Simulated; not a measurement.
**YbCu4Au: does it carry moments?**

Aim: find out whether YbCu4Au keeps magnetic moments.

Method: PBE with U = 5.4 eV on Yb f; plane waves, collinear spin, no spin–orbit coupling.

## (1) The structure

It takes space group F-43m (No. 216, cubic). Conventional cell: a = 7.066 Å, b = 7.066 Å, c = 7.066 Å, α = 90.00°, β = 90.00°, γ = 90.00°. Yb has 12 Cu at 2.93 Å and 4 Au at 3.06 Å nearest. Nearest to Cu lie 6 Cu at 2.50 Å and 3 Au at 2.93 Å and 3 Yb at 2.93 Å. Nearest to Au lie 12 Cu at 2.93 Å and 4 Yb at 3.06 Å. Farther neighbours are not listed.

The cell comes from a database of computed structures, and need not be the one that the compound takes in experiment.

Open 4f shells have many stationary orbital fillings and no spin–orbit coupling acts here, so energy differences of a few meV can stem from the filling and not from the order.

## (2) A first run with parallel moments

One run in the crystal's own cell, under PBE with U = 5.4 eV on Yb f, shows which elements keep a moment. Transition or f elements with 0.3 μB or more enter the spin model; moments induced on other atoms do not.

input.yaml reads:

```yaml
crystal:
  lattice:
    - [0.0, 3.533239, 3.533239]
    - [3.533239, 0.0, 3.533239]
    - [3.533239, 3.533239, 0.0]
  atoms:
    - { symbol: Yb, position: [0.0, 0.0, 0.0], spin: 1.0 }
    - { symbol: Cu, position: [0.375057, 0.375057, 0.375057] }
    - { symbol: Cu, position: [0.874829, 0.375057, 0.375057] }
    - { symbol: Cu, position: [0.375057, 0.375057, 0.874829] }
    - { symbol: Cu, position: [0.375057, 0.874829, 0.375057] }
    - { symbol: Au, position: [0.75, 0.75, 0.75] }
magnetization:
  spin_polarized: true
kpoints:
  mp_grid: { grid: [10, 10, 10] }
hamiltonian:
  xc: pbe
  hubbard: { sites: [{ species: Yb, l: f, u_eff: 5.4 }] }
scf:
  occupations: { method: fermi_dirac, width: 0.1 }
output:
  eigenvalues: true
```

The run is started by

```
$ dft run input.yaml --threads 4 --pin off --max-ram 9216MiB --backend cpu --events-out ev --progress --plain --runs-dir out
```

Numbers of over 12 decimals in the logs are rounded to 6 here.

Output:

```text
Yb: projections on atomic orbitals take those of the free atom [Kr 4d10] 4f14 5s2 5p6 5d0 6s2, of charge +0.00 (hamiltonian.pseudopotentials.projection_atoms); the dataset's partial waves leave at most 1.5e-4 of an orbital's norm unspanned inside its sphere
Cu: projections on atomic orbitals take those of the free atom [Ne] 3s2 3p6 3d10 4s1, of charge +0.00 (hamiltonian.pseudopotentials.projection_atoms); the dataset's partial waves leave at most 2.0e-6 of an orbital's norm unspanned inside its sphere
Au: projections on atomic orbitals take those of the free atom [Kr 4d10 4f14] 5s2 5p6 5d10 6s1, of charge +0.00 (hamiltonian.pseudopotentials.projection_atoms); the dataset's partial waves leave at most 9.9e-5 of an orbital's norm unspanned inside its sphere
Engine: dft, aarch64-unknown-linux-gnu
Pseudopotentials: kind: paw
Pseudopotential: Yb, paw, valence charge 24, recommended cutoff 420 eV (normal), Yb.paw
Pseudopotential: Cu, paw, valence charge 19, recommended cutoff 420 eV (normal), Cu.paw
Pseudopotential: Au, paw, valence charge 19, recommended cutoff 420 eV (normal), Au.paw
Functional definition: PBE
  parameter kappa = 0.804
  parameter beta = 0.066725
  exchange = pbe_x(kappa = kappa, mu = beta*pi^2/3)
  correlation = pbe_c(beta = beta)
Crystal: 6 atoms, lattice volume = 88.216 Å³
Basis set: ecut = 420 eV, 1759 PW (Γ)
Bands: 72, of which v1, the nominal top of the filled ones, is band 60 counted from 1 (59 counted from 0)
Symmetry: 24 space group operations
Space group: F-43m (ITA 216), of the structure as read, at distance tolerance 4.5e-5 Å
Magnetic group: BNS 216.74 (UNI 1576), of the structure as read, at distance tolerance 4.5e-5 Å
k-points: 47 of 1000 (time reversal used)
Non-local potential: Yb, projectors of the file, l = 0: 3, l = 1: 2, l = 2: 2, l = 3: 3
Non-local potential: Cu, projectors of the file, l = 0: 3, l = 1: 2, l = 2: 3, l = 3: 1
Non-local potential: Au, projectors of the file, l = 0: 3, l = 1: 2, l = 2: 2, l = 3: 1
PAW form: soft (Blöchl's): semilocal exchange-correlation on the pseudo side does not see the compensation charge
PAW one-centre angular grid: Yb, 590 points (default); XC on 64 Gauss nodes
PAW one-centre angular grid: Cu, 590 points (default); XC on 64 Gauss nodes
PAW one-centre angular grid: Au, 590 points (default); XC on 64 Gauss nodes
Initial density: superposition of atomic densities (chi_scale 0.1, normalization cell, long waves kept (reshape's long-wave potential 0.00 eV rms))
Initial wavefunctions: pseudopotential atomic-orbital guess
Functional: x = pbe(κ = 0.804, μ = 0.219515), c = pbe(β = 0.066725)
[...]
SCF iter   7: F=—  HF=-53446.153228 eV  |F-HF|=—  |Δ(HF+E_count)|=   3.07e-7  Δρ=1.07e-5 (↑1.07e-5 ↓1.06e-5)  dr2=2.60e-7  dr2_m=2.46e-11  M=-0.000 μB ∫|m|=0.000 μB  β_m=0.72  ethr=4.90e-10  ⟨swp⟩=2.0  Hψ=12196  notcnv=0
SCF iter   8: F=-53446.153228 eV  HF=-53446.153228 eV  |F-HF|=8.37e-9  |Δ(HF+E_count)|=   5.03e-8  Δρ=2.45e-6 (↑2.34e-6 ↓2.45e-6)  dr2=1.59e-8  dr2_m=3.39e-12  M=-0.000 μB ∫|m|=0.000 μB  ethr=8.40e-11  ⟨swp⟩=3.4  Hψ=27190  notcnv=0
SCF 1 converged in 8 iterations: F = -53446.153228 eV  dr2 = 1.59e-8
[...]
SCF converged after 31 iterations (23 of them in the search for the orbital order of the open f shells)
Stability not told: four more passes, on both sides of the state, did not bear out a value that the check read (what they give back stands 3.8e-1 off what the trial steps together say and has a step dependence of 9.9e-5, where 9.4e-2 is allowed for the two together; they point to 9.6e-1, and to 5.8e-1 with those two taken off, where more than the noise floor of 9.7e-5 is asked); the value that it reports is 6.4e-1: no lower mode is shown, and none is ruled out
Magnetization: -0.0000 μB (59.5000 up, 59.5000 down)
Absolute magnetization: 0.0000 μB (∫|ρ↑−ρ↓|, with the PAW one-centre terms)
Spin contamination: 0.0000 ħ² per cell (⟨S²⟩ above its minimum at these occupations)
Per-site moments (μB) at R_I (Å): [(-1.9789090843082983e-7, 1.208513), (-4.872903115651103e-8, 1.030111), (-4.872903112053662e-8, 1.030111), (-4.8729031227988254e-8, 1.030111), (-4.872903190965821e-8, 1.030111), (8.672138996692838e-8, 1.208413)]
Free energy (F): -53446.153228 eV
Harris-Foulkes:  -53446.153228 eV  (|F-HF|=8.37e-9)
Internal energy: -53446.062605 eV  (E = F + TS)
E sigma→0 (E₀):  -53446.107917 eV
Entropy (-TS):   -0.090622 eV (-15.104 meV/atom)
Fermi energy:    17.433976 eV
--- Per-component energies (eV) ---
  E_band       = -1512.111076
  E_kinetic    = 2165.901783
  E_local      = -23851.499062  (includes V_loc(G=0)·N_el)
  E_nonlocal   = 2183.985921
  E_hartree    = 10513.535368
  E_xc         = -752.629722
  E_vxc        = -944.995485  (∫ρ·V_xc dr)
  E_hubbard    = 0.286207  (on-site DFT+U / exact-exchange correction)
  E_vhub       = -36.939060  (the Hubbard potential's part of the band-sum identity)
  E_paw        = -23713.689771  (= ΣΔE_a)
  E_vpaw       = -2055.632041  (= ΣTr[D̂ρ^β])
  E_aug_tail   = 0.002575  (compensation charges beyond the density's cutoff)
  E_ewald      = -19991.955904
  E_smearing   = -0.090622  (= −TS)
  E_closure    = -0.000000  (closes the sum)
  Σ components = -53446.153228   (vs F -53446.153228, Δ=0.00e0)
--- Band table (eV; the first three rows and the last of 94) ---
  k-point 0 ↑: bands = [... 56 lower, 16.1694, 17.2957, 17.4488, 17.4488, 17.4488, 20.0616, 20.0616, 20.3629, ... 8 higher]
  k-point 1 ↑: bands = [... 56 lower, 16.1767, 16.7253, 17.4828, 17.4828, 17.7306, 19.9921, 19.9921, 20.5682, ... 8 higher]
  k-point 2 ↑: bands = [... 56 lower, 16.1918, 16.2424, 17.5783, 17.5783, 17.7952, 19.8886, 19.8886, 21.0828, ... 8 higher]
  k-point 46 ↓: bands = [... 56 lower, 16.2093, 16.2095, 16.2425, 16.3491, 18.8820, 20.3300, 20.4600, 20.8915, ... 8 higher]
Occupation matrices written to <dir>
```

The job ended after 4.3 min (4 threads of Arm Neoverse V2, shared host; peak memory 1.1 GiB; 17 min of CPU time).

In the SCF lines HF is the Harris–Foulkes energy and dr2 the Hartree energy of the density residual, in eV; the loop may stop once dr2 is under the threshold and the program's other checks hold. Hψ counts applications of the Hamiltonian.

No atom keeps a moment above 0.05 μB.

The run ends non-magnetic; no element reaches 0.3 μB.

## (3) Parallel start

The parallel start is run again with a narrower occupation width, which is kinder to small moments.

input.yaml: that of step 2 with these lines changed.

```diff
@@ -20,3 +20,3 @@
 scf:
-  occupations: { method: fermi_dirac, width: 0.1 }
+  occupations: { method: fermi_dirac, width: 0.08 }
 output:
```

Output:

```text
[...]
Crystal: 6 atoms, lattice volume = 88.216 Å³
Basis set: ecut = 420 eV, 1759 PW (Γ)
Bands: 72, of which v1, the nominal top of the filled ones, is band 60 counted from 1 (59 counted from 0)
Symmetry: 24 space group operations
[...]
k-points: 47 of 1000 (time reversal used)
[...]
SCF iter   1: F=—  HF=-53455.722657 eV  |F-HF|=—  |Δ(HF+E_count)|=         —  Δρ=1.21e-1 (↑1.21e-1 ↓1.19e-1)  dr2=9.20e1  dr2_m=1.74e-1  M=0.722 μB ∫|m|=0.723 μB  β_m=0.30  ethr=3.10e-3  ⟨swp⟩=4.9  Hψ=27067  notcnv=0  defer=112
[...]
SCF iter   8: F=-53446.136449 eV  HF=-53446.136449 eV  |F-HF|=1.06e-8  |Δ(HF+E_count)|=   3.06e-8  Δρ=1.88e-6 (↑1.88e-6 ↓1.77e-6)  dr2=1.53e-8  dr2_m=4.92e-12  M=0.000 μB ∫|m|=0.000 μB  ethr=8.40e-11  ⟨swp⟩=3.6  Hψ=19159  notcnv=0
SCF 1 converged in 8 iterations: F = -53446.136449 eV  dr2 = 1.53e-8
[...]
SCF converged after 33 iterations (25 of them in the search for the orbital order of the open f shells)
[...]
Magnetization: 0.0000 μB (59.5000 up, 59.5000 down)
Absolute magnetization: 0.0000 μB (∫|ρ↑−ρ↓|, with the PAW one-centre terms)
[...]
Per-site moments (μB) at R_I (Å): [(8.611545886410936e-8, 1.208513), (6.253966237051547e-8, 1.030111), (6.253966160297147e-8, 1.030111), (6.253966172825933e-8, 1.030111), (6.253966157500272e-8, 1.030111), (-9.002568174364366e-8, 1.208413)]
Free energy (F): -53446.136449 eV
[...]
Internal energy: -53446.074636 eV  (E = F + TS)
E sigma→0 (E₀):  -53446.105543 eV
Entropy (-TS):   -0.061813 eV (-10.302 meV/atom)
Fermi energy:    17.446441 eV
[...]
--- Band table (eV; the first three rows and the last of 94) ---
  k-point 0 ↑: bands = [... 56 lower, 16.1722, 17.2966, 17.4490, 17.4490, 17.4490, 20.0618, 20.0618, 20.3634, ... 8 higher]
  k-point 1 ↑: bands = [... 56 lower, 16.1794, 16.7263, 17.4831, 17.4831, 17.7312, 19.9923, 19.9923, 20.5686, ... 8 higher]
  k-point 2 ↑: bands = [... 56 lower, 16.1945, 16.2447, 17.5786, 17.5786, 17.7959, 19.8889, 19.8889, 21.0832, ... 8 higher]
  k-point 46 ↓: bands = [... 56 lower, 16.2121, 16.2123, 16.2452, 16.3510, 18.8823, 20.3302, 20.4603, 20.8917, ... 8 higher]
Occupation matrices written to <dir>
```

Run time: 4.4 min. Hardware: 4 threads; peak memory 1.1 GiB.

No atom keeps a moment above 0.05 μB.

The run ends non-magnetic.

## (4) Compensated q=(0,1/2,1/2) +− start

Some crystals lose a parallel moment but keep an opposed one, so this pattern is tried.

input.yaml reads:

```yaml
crystal:
  lattice:
    - [0.0, 3.533239, 3.533239]
    - [7.066478, 0.0, 7.066478]
    - [7.066478, 3.533239, 3.533239]
  atoms:
    - { symbol: Yb, position: [0.0, 0.0, 0.0], spin: 1.0 }
    - { symbol: Yb, position: [0.0, 0.5, 0.0], spin: -1.0 }
    - { symbol: Cu, position: [0.375057, 0.0, 0.375057] }
    - { symbol: Cu, position: [0.375057, 0.5, 0.375057] }
    - { symbol: Cu, position: [0.874829, 0.0, 0.375057] }
    - { symbol: Cu, position: [0.874829, 0.5, 0.375057] }
    - { symbol: Cu, position: [0.375057, 0.750114, 0.874829] }
    - { symbol: Cu, position: [0.375057, 0.250114, 0.874829] }
    - { symbol: Cu, position: [0.375057, 0.249886, 0.375057] }
    - { symbol: Cu, position: [0.375057, 0.749886, 0.375057] }
    - { symbol: Au, position: [0.75, 0.0, 0.75] }
    - { symbol: Au, position: [0.75, 0.5, 0.75] }
magnetization:
  spin_polarized: true
kpoints:
  mp_grid: { grid: [10, 10, 10] }
hamiltonian:
  xc: pbe
  hubbard: { sites: [{ species: Yb, l: f, u_eff: 5.4 }] }
scf:
  occupations: { method: fermi_dirac, width: 0.08 }
output:
  eigenvalues: true
  write_density: true
  write_potential: true
  elf: true
  volumetric_format: npy
```

Output:

```text
basis.fft_grid_basis auto: the FFT boxes are laid along the combinations [[1, 0, 0], [-1, 1, 0], [0, -1, 1]] of the cell's own vectors, 4.997, 8.655 and 4.997 Å long. The dense box has 36×60×36 points. Along the cell's own vectors, as sized, it would have 36×72×60, 2.00 times as many. basis.fft_grid_basis: typed keeps the cell's own vectors: state it where this run's energies or levels are differenced outside the eng [...]
[...]
SCF iter   3: F=—  HF=-106891.402327 eV  |F-HF|=—  |Δ(HF+E_count)|=    1.01e0  Δρ=1.79e-2 (↑1.69e-2 ↓1.79e-2)  dr2=3.50e0  dr2_m=1.06e-2  M=0.053 μB ∫|m|=1.683 μB  β_m=0.54  ethr=3.10e-3  ⟨swp⟩=2.2  Hψ=70706  notcnv=0
SCF iter   4: F=—  HF=-106891.105525 eV  |F-HF|=—  |Δ(HF+E_count)|=   2.97e-1  Δρ=2.72e-2 (↑2.72e-2 ↓2.36e-2)  dr2=3.03e0  dr2_m=1.11e-1  M=-0.006 μB ∫|m|=2.029 μB  β_m=0.44  ethr=1.47e-3  ⟨swp⟩=3.3  Hψ=75998  notcnv=0
SCF iter   5: F=—  HF=-106890.518556 eV  |F-HF|=—  |Δ(HF+E_count)|=   5.87e-1  Δρ=1.23e-2 (↑1.23e-2 ↓9.21e-3)  dr2=7.87e-1  dr2_m=7.14e-2  M=0.001 μB ∫|m|=2.049 μB  β_m=0.72  ethr=1.27e-3  ⟨swp⟩=3.1  Hψ=69054  notcnv=0
```

It took 5.9 min on 4 threads; peak memory 5.1 GiB.

The run was stopped unfinished when the time set aside for it ran out, so what it printed is not taken as a result.

## (5) Compensated q=(0,0,1/2) +− start

Some crystals lose a parallel moment but keep an opposed one, so this pattern is tried.

input.yaml reads:

```yaml
crystal:
  lattice:
    - [0.0, 3.533239, 3.533239]
    - [3.533239, 0.0, 3.533239]
    - [7.066478, 7.066478, 0.0]
  atoms:
    - { symbol: Yb, position: [0.0, 0.0, 0.0], spin: 1.0 }
    - { symbol: Yb, position: [0.0, 0.0, 0.5], spin: -1.0 }
    - { symbol: Cu, position: [0.375057, 0.375057, 0.1875285] }
    - { symbol: Cu, position: [0.375057, 0.375057, 0.6875285] }
    - { symbol: Cu, position: [0.874829, 0.375057, 0.1875285] }
    - { symbol: Cu, position: [0.874829, 0.375057, 0.6875285] }
    - { symbol: Cu, position: [0.375057, 0.375057, 0.4374145] }
    - { symbol: Cu, position: [0.375057, 0.375057, 0.9374145] }
    - { symbol: Cu, position: [0.375057, 0.874829, 0.1875285] }
    - { symbol: Cu, position: [0.375057, 0.874829, 0.6875285] }
    - { symbol: Au, position: [0.75, 0.75, 0.375] }
    - { symbol: Au, position: [0.75, 0.75, 0.875] }
magnetization:
  spin_polarized: true
kpoints:
  mp_grid: { grid: [10, 10, 5] }
hamiltonian:
  xc: pbe
  hubbard: { sites: [{ species: Yb, l: f, u_eff: 5.4 }] }
scf:
  occupations: { method: fermi_dirac, width: 0.08 }
output:
  eigenvalues: true
```

Output:

```text
Yb: projections on atomic orbitals take those of the free atom [Kr 4d10] 4f14 5s2 5p6 5d0 6s2, of charge +0.00 (hamiltonian.pseudopotentials.projection_atoms); the dataset's partial waves leave at most 1.5e-4 of an orbital's norm unspanned inside its sphere
Cu: projections on atomic orbitals take those of the free atom [Ne] 3s2 3p6 3d10 4s1, of charge +0.00 (hamiltonian.pseudopotentials.projection_atoms); the dataset's partial waves leave at most 2.0e-6 of an orbital's norm unspanned inside its sphere
[...]
SCF iter   9: F=—  HF=-106890.666772 eV  |F-HF|=—  |Δ(HF+E_count)|=   1.01e-1  Δρ=1.86e-3 (↑1.69e-3 ↓1.86e-3)  dr2=1.58e-2  dr2_m=1.46e-4  M=0.006 μB ∫|m|=1.875 μB  β_m=0.84  ethr=9.53e-6  ⟨swp⟩=3.1  Hψ=31662  notcnv=0
SCF iter  10: F=—  HF=-106890.788223 eV  |F-HF|=—  |Δ(HF+E_count)|=   1.21e-1  Δρ=2.84e-3 (↑2.84e-3 ↓2.62e-3)  dr2=2.85e-2  dr2_m=3.31e-3  M=0.016 μB ∫|m|=1.752 μB  β_m=0.75  ethr=6.63e-6  ⟨swp⟩=3.0  Hψ=36133  notcnv=0
Error: SIGTERM received: cancelled by the caller after 10 completed SCF iterations
```

Wall time 5.1 min (4 threads); peak memory 2.8 GiB.

The run was stopped unfinished when the time set aside for it ran out, so what it printed is not taken as a result.

## (6) Outcome

```json
{
  "start “parallel +”": "non-magnetic"
}
```

YbCu4Au keeps no moment at this level from any start that finished. Open 4f shells have many stationary orbital fillings and no spin–orbit coupling acts here, so energy differences of a few meV can stem from the filling and not from the order.

[Logs and program files are shortened in this print: banners, set-up blocks, solver, clock and traceback lines can be left out without a mark of their own.]

[Logs are printed without paths, hosts, clocks, repeated set-up lines and the standing remarks that a program may print on its own settings, such as how far it seeks lower states.]

[Hosts, paths, dates, database ids (printed as entryN), source tags and the programs' standing remarks are cut or masked in the printed files.]

[Where a cell is said to come from a database of computed structures, the database is the Materials Project.]
